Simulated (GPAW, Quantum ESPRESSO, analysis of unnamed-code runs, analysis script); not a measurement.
Records of electronic-structure calculations.

**Where Br_O puts its levels in Al2O3 (R-3c) (Quantum ESPRESSO)**

The cell holds 80 atoms: 32 Al, 47 O and 1 Br. Cell: a = 10.292 Å, b = 10.292 Å, c = 10.292 Å, α = 55.4°, β = 55.4°, γ = 55.4°. It derives from Al2O3 (space group R-3c). Nearest the centre at fractional (0.625, 0.278, 0.472): Br49 at 0.18 Å, Al53 at 2.18 Å, Al54 at 2.19 Å, Al2 at 2.28 Å, Al41 at 2.29 Å, O16 at 2.55 Å, O80 at 2.55 Å, O18 at 2.68 Å.

| Quantity | Value |
| --- | --- |
| method | Quantum ESPRESSO plane-wave DFT, PBEsol, GBRV 1.5 PBEsol potentials; relaxation of all atoms of a defect supercell (and 2 further levels or steps) |
| program | Quantum ESPRESSO 7.5 and analysis script |
| settings of one run | k points one point (1/4, 1/4, 1/4), cutoff 544.228 eV, 197 bands, valence Al: 3.0, O: 6.0, Br: 7.0 e, potential kinds Al: us, O: us, Br: us, pp set GBRV 1.5 PBEsol, ecut scale 0.9, cell from relaxed with Quantum ESPRESSO at this level in an earlier run |
| cost | 2 runs, 12 min in all on 8 MPI ranks of Arm Neoverse V2, shared host (the runs of this entry) |
| notes | The program’s warnings: the system is metallic, specify occupations. Of the steps between neighbouring charges, (+1/0) (6.22 eV) lies outside the gap. Where such a step puts a carrier into a host band, it costs more at these k-points than at the band edge (no band-filling term is applied), and its value means little; where the carrier stays bound, the too small gap or a large relaxation puts the step outside. Keep in mind: one k-point off the zone centre stands for the whole zone; PBEsol makes the gap too small and tends to spread out bound carriers. |
| gap of the host | 5.99 eV |
| formation energy at charge plus 1, Fermi level at the valence top, the exchanged atoms from their elements | 5.54 eV |

With Quantum ESPRESSO, Br_O has no stable level inside the gap between charges 0 and +1 (the lowest state changes at (+1/0) 6.22 eV), in a gap of 5.99 eV. The largest correction, 0.340 eV at charge +1, is 0.227 eV from the point charge and 0.113 eV from the shift.

[Hosts, paths, dates, database ids (printed as entryN), source tags and the programs' standing remarks are cut or masked in the printed files.]
